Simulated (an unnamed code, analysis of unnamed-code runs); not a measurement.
# F centre in CaF2: optical absorption band against experiment, part 2 of 2

Aim: the optical absorption band of the F centre in CaF2, to be set beside the measurement. Set-up: HSE06 on PBE structures, 24-site cell, PBE lattice, 420 eV, k: the zone centre alone. The model is a cell of 24 host atoms with 1 F taken out. The excitation energy is a difference of total energies with one electron moved up within one spin channel. Exact exchange opens the gap, stiffens bonds and lessens the self-interaction error, at many times the cost.

unnamed code; HSE06 on PBE structures, 24-site cell, PBE lattice, 420 eV, k: the zone centre alone.

So far: Set-up; Relaxation, charge 0; Ground state.

## (4) Ground state at the level of the structure

The ground state is solved at the level of the structure too, which shows how far its levels are spread.

This step: plane-wave PAW DFT, PBE; single point of a defect supercell.

The input, ground_geo/input.yaml:

```yaml
crystal:
  lattice:
    - [0.0, 5.51043522, 5.51043522]
    - [5.51043522, 0.0, 5.51043522]
    - [5.51043522, 5.51043522, 0.0]
  atoms:
    - { symbol: Ca, position: [0.00049599, 0.00049599, 0.00049599] }
    - { symbol: F, position: [0.125, 0.125, 0.125] }
    - { symbol: Ca, position: [0.00049599, 0.00049599, 0.498512029] }
    - { symbol: F, position: [0.128330268, 0.128330268, 0.621669732] }
    - { symbol: F, position: [0.375304471, 0.375304471, 0.874695529] }
    - { symbol: Ca, position: [0.00049599, 0.498512029, 0.00049599] }
    - { symbol: F, position: [0.128330268, 0.621669732, 0.128330268] }
    - { symbol: F, position: [0.375304471, 0.874695529, 0.375304471] }
    - { symbol: Ca, position: [-0.005230557, 0.501743519, 0.501743519] }
    - { symbol: F, position: [0.128330268, 0.621669732, 0.621669732] }
    - { symbol: F, position: [0.375304471, 0.874695529, 0.874695529] }
    - { symbol: Ca, position: [0.498512029, 0.00049599, 0.00049599] }
    - { symbol: F, position: [0.621669732, 0.128330268, 0.128330268] }
    - { symbol: F, position: [0.874695529, 0.375304471, 0.375304471] }
    - { symbol: Ca, position: [0.501743519, -0.005230557, 0.501743519] }
    - { symbol: F, position: [0.621669732, 0.128330268, 0.621669732] }
    - { symbol: F, position: [0.874695529, 0.375304471, 0.874695529] }
    - { symbol: Ca, position: [0.501743519, 0.501743519, -0.005230557] }
    - { symbol: F, position: [0.621669732, 0.621669732, 0.128330268] }
    - { symbol: F, position: [0.874695529, 0.874695529, 0.375304471] }
    - { symbol: Ca, position: [0.501743519, 0.501743519, 0.501743519] }
    - { symbol: F, position: [0.625, 0.625, 0.625] }
    - { symbol: F, position: [0.875, 0.875, 0.875] }
basis:
  ecutwfc: 420
  xc_grid: 2
hamiltonian:
  xc: pbe
kpoints:
  mp_grid: { grid: [1, 1, 1] }
magnetization:
  spin_polarized: true
  initial_magnetization: 1
  spin_locking: { lock_magnetization: hard }
scf:
  occupations: { method: fermi_dirac, width: 0.01 }
  max_iter: 120
  n_extra_bands: 30
  lower_state_search: "off"
output:
  forces: true
  eigenvalues: true
  eigenstates: { localisation: true }
checkpoint:
  read: "../relax.run"
  write: "../ground_geo.run"
  compress: false
  write_wavefunctions: true
  write_every: 100000
```

Command:

```bash
$ dft run input.yaml --threads 2 --pin off --max-ram 3768MiB --backend cpu --events-out ev --progress --plain --runs-dir out
```

Numbers of over 12 decimals in the logs are rounded to 6 here.

The program printed:

```text
[...]
Crystal: 23 atoms, lattice volume = 334.648 Å³
Basis set: ecut = 420 eV, 6567 PW (Γ), exchange–correlation on 108×108×108 points (8 copies of the dense FFT grid, shifted against one another)
Bands: 123, of which v1, the nominal top of the filled ones, is band 93 counted from 1 (92 counted from 0)
Symmetry: 24 space group operations
[...]
k-points: 1
[...]
SCF iter   2: F=-26706.346738 eV  HF=-26706.346738 eV  |F-HF|=1.17e-8  |Δ(HF+E_count)|=   5.29e-9  Δρ=5.92e-7 (↑5.92e-7 ↓5.51e-7)  dr2=8.52e-9  dr2_m=4.36e-11  M=1.000 μB ∫|m|=1.012 μB  ethr=7.41e-12  ⟨swp⟩=20.0  Hψ=1026  notcnv=0
SCF 1 converged in 2 iterations: F = -26706.346738 eV  dr2 = 8.52e-9
[...]
SCF converged after 2 iterations
Magnetization: 1.0000 μB (93.0000 up, 92.0000 down)
Absolute magnetization: 1.0143 μB (∫|ρ↑−ρ↓|, with the PAW one-centre terms)
[...]
Per-site moments (μB) at R_I (Å): [(0.00177329, 0.980356), (0.00154547, 0.980356), (0.00177329, 0.980356), [... 20 left out ...]
Free energy (F): -26706.346738 eV
[...]
Internal energy: -26706.346738 eV  (E = F + TS)
E sigma→0 (E₀):  -26706.346738 eV
Fermi energy:    8.571957 (↑ 9.386059, ↓ 5.909184) eV
[...]
--- Forces (eV/Å), atoms counted from 1 ---
  atom   1  Ca     0.00691820     0.00691820     0.00691820
  atom   2  F     -0.00000000     0.00000000     0.00000000
  [... 1 atom left out ...]
  atom   4  F     -0.00000000     0.00000000     0.01663186
  [... 2 atoms left out ...]
  atom   7  F     -0.00000000     0.01663186     0.00000000
  [... 1 atom left out ...]
  atom   9  Ca    -0.01898648     0.01898648     0.01898648
  atom  10  F     -0.01663186     0.00000000     0.00000000
  [... 2 atoms left out ...]
  atom  13  F      0.01663186    -0.00000000     0.00000000
  [... 1 atom left out ...]
  atom  15  Ca     0.01898648    -0.01898648     0.01898648
  atom  16  F     -0.00000000    -0.01663186    -0.00000000
  [... 1 atom left out ...]
  atom  18  Ca     0.01898648     0.01898648    -0.01898648
  atom  19  F     -0.00000000     0.00000000    -0.01663186
  [... 1 atom left out ...]
  atom  21  Ca    -0.01898648    -0.01898648    -0.01898648
  [... 2 atoms left out ...]
  max |Σ_I F_I| component: 2.08e-17 eV/Å
--- Band table (eV) ---
[...]
```

Wall time 2.4 s (2 threads of Intel Xeon Platinum 8375C at 2.90GHz (Ice Lake), shared host); peak memory 0.59 GiB; 4.4 s of CPU time.

This step gave:

- free energy: -26706.3467 eV
- total moment: 1 μB
- integral of the absolute spin density: 1.014 μB
- spin contamination: 4.87e-4

From eigenstates.tsv, first k-point; energies on the run's zero. The participation number counts the atoms that a state is spread over, of 23; bands count from 0.

```csv
spin,band,energy (eV),occupation,participation,largest share on,share
down,86,2.533,1.00,8.1,F2,0.22
down,87,2.533,1.00,8.4,F2,0.22
down,88,2.533,1.00,9.1,F2,0.22
down,89,2.792,1.00,13.9,F20,0.09
down,90,2.792,1.00,13.3,F5,0.11
down,91,2.792,1.00,12.8,F8,0.10
down,92,9.016,0.00,15.6,Ca9,0.10
down,93,10.756,0.00,18.1,Ca15,0.10
down,94,10.756,0.00,18.3,Ca21,0.10
down,95,10.756,0.00,18.2,Ca18,0.10
down,96,10.959,0.00,15.3,Ca9,0.11
up,87,2.528,1.00,8.0,F2,0.23
up,88,2.528,1.00,8.5,F2,0.23
up,89,2.784,1.00,13.4,F11,0.11
up,90,2.784,1.00,13.9,F14,0.10
up,91,2.784,1.00,12.6,F17,0.10
up,92,8.128,1.00,11.4,Ca9,0.13
up,93,10.657,0.00,16.5,Ca9,0.12
up,94,10.657,0.00,17.4,Ca9,0.11
up,95,10.657,0.00,16.0,Ca21,0.12
up,96,10.660,0.00,20.5,Ca9,0.07
up,97,11.848,0.00,11.5,Ca12,0.16
```

Under PBE at the zone centre alone, the highest filled state is spin up, spread over 11 of 23 atoms, and the lowest empty one, 0.89 eV above it, is spin down, spread over 16 of 23 atoms.

The atoms' spheres hold 0.18 of the 1 μB, none over 0.03 μB.

## (5) Excited state at the ground state's structure

One electron is moved to the upper level and held there by its overlap; at the ground state's structure the energy difference is the vertical absorption.

This step: plane-wave PAW DFT, HSE06; single point of a defect supercell on the structure relaxed with PBE.

excited/input.yaml, as its differences from ground_geo/input.yaml of step 4:

```diff
@@ -33,3 +33,3 @@
 hamiltonian:
-  xc: pbe
+  xc: hse06
 kpoints:
@@ -41,4 +41,9 @@
 scf:
-  occupations: { method: fermi_dirac, width: 0.01 }
-  max_iter: 120
+  occupations:
+    method: fermi_dirac
+    width: 0.01
+    excite:
+      from: { channel: up, k: 0, band: v1, track: overlap }
+      to: { channel: up, k: 0, band: [c2, c4], track: overlap }
+  max_iter: 150
   n_extra_bands: 30
@@ -47,7 +52,5 @@
   forces: true
-  eigenvalues: true
-  eigenstates: { localisation: true }
 checkpoint:
-  read: "../relax.run"
-  write: "../ground_geo.run"
+  read: "../ground.run"
+  write: "../excited.run"
   compress: false
```

The program printed:

```text
[...]
Warning: checkpoint.read: where the exact-exchange loop starts from the saved orbitals it accepts no state on its first cycle, because this run fills its levels by another recipe than the state's run did (scf.occupations, or the total moment that [...]
[...]
Crystal: 23 atoms, lattice volume = 334.648 Å³
Basis set: ecut = 420 eV, 6567 PW (Γ), exchange–correlation on 108×108×108 points (8 copies of the dense FFT grid, shifted against one another)
Bands: 123, of which v1, the nominal top of the filled ones, is band 93 counted from 1 (92 counted from 0)
Symmetry: 24 space group operations
[...]
k-points: 1
Excitation: hole v1 ↑ at k 0, (0, 0, 0); particle c2 to c4 ↑ at k 0, (0, 0, 0); 1.000000e0 electrons a cell; the bands as a deck names them, k counted from 0 among the points solved; in brackets its point in fractional reciprocal coordinates
[...]
atom   2  F     -0.00000000    -0.00000000     0.00000000
  [... 1 atom left out ...]
  atom   4  F     -0.00000000     0.00000000     0.37740807
  [... 2 atoms left out ...]
  atom   7  F     -0.00000000     0.37740807     0.00000000
  [... 1 atom left out ...]
  atom   9  Ca     0.42714315    -0.42714315    -0.42714315
  atom  10  F     -0.37740807    -0.00000000    -0.00000000
  [... 2 atoms left out ...]
  atom  13  F      0.37740807    -0.00000000     0.00000000
  [... 1 atom left out ...]
  atom  15  Ca    -0.42714315     0.42714315    -0.42714315
  atom  16  F     -0.00000000    -0.37740807    -0.00000000
  [... 1 atom left out ...]
  atom  18  Ca    -0.42714315    -0.42714315     0.42714315
  atom  19  F     -0.00000000     0.00000000    -0.37740807
  [... 1 atom left out ...]
  atom  21  Ca     0.42714315     0.42714315     0.42714315
  [... 2 atoms left out ...]
  max |Σ_I F_I| component: 3.33e-16 eV/Å
--- Band table (eV) ---
[...]
guard bands above this table: 12 of the run's 123 bands. The solve was not asked for them (output.publish_guard_bands: true or output.eigenvalues: true publishes all)
[key lines of the parts left out:]
Converged-ψ floor refinement (derivative, response, wavefunction or occupation consumer): ⟨swp⟩=3.0  Hψ=612  notcnv=0
Magnetization: 1.0000 μB (93.0000 up, 92.0000 down)
Free energy (F): -26707.716044 eV
Fermi energy:    5.029680 (↑ 6.310487, ↓ 5.029150) eV  (of the remaining states, beside the excitation)
```

It took 31 s on 2 threads; peak memory 0.84 GiB.

Numbers from this step:

```
free energy                           : -26707.7160 eV
total moment                          : 1 μB
integral of the absolute spin density : 1.003 μB
spin contamination                    : 2.17e-4
```

## (6) Outcome

The level that takes the electron spreads over a large part of the cell (17 of 23 atoms): it is diffuse or a band state, and this cell can't show whether it is bound to the centre. For the record: Vertical absorption energy: computed 3.15 eV, measured 3.3 eV; 0.15 eV below the measurement.

[Logs are printed without paths, hosts, clocks, repeated set-up lines and the standing remarks that a program may print on its own settings, such as how far it seeks lower states.]

[Hosts, paths, dates, database ids (printed as entryN), source tags and the programs' standing remarks are cut or masked in the printed files.]

[For some hosts the program warned that the k-mesh of the response run may be too coarse for force constants and the static dielectric constant; such warnings are not shown here.]
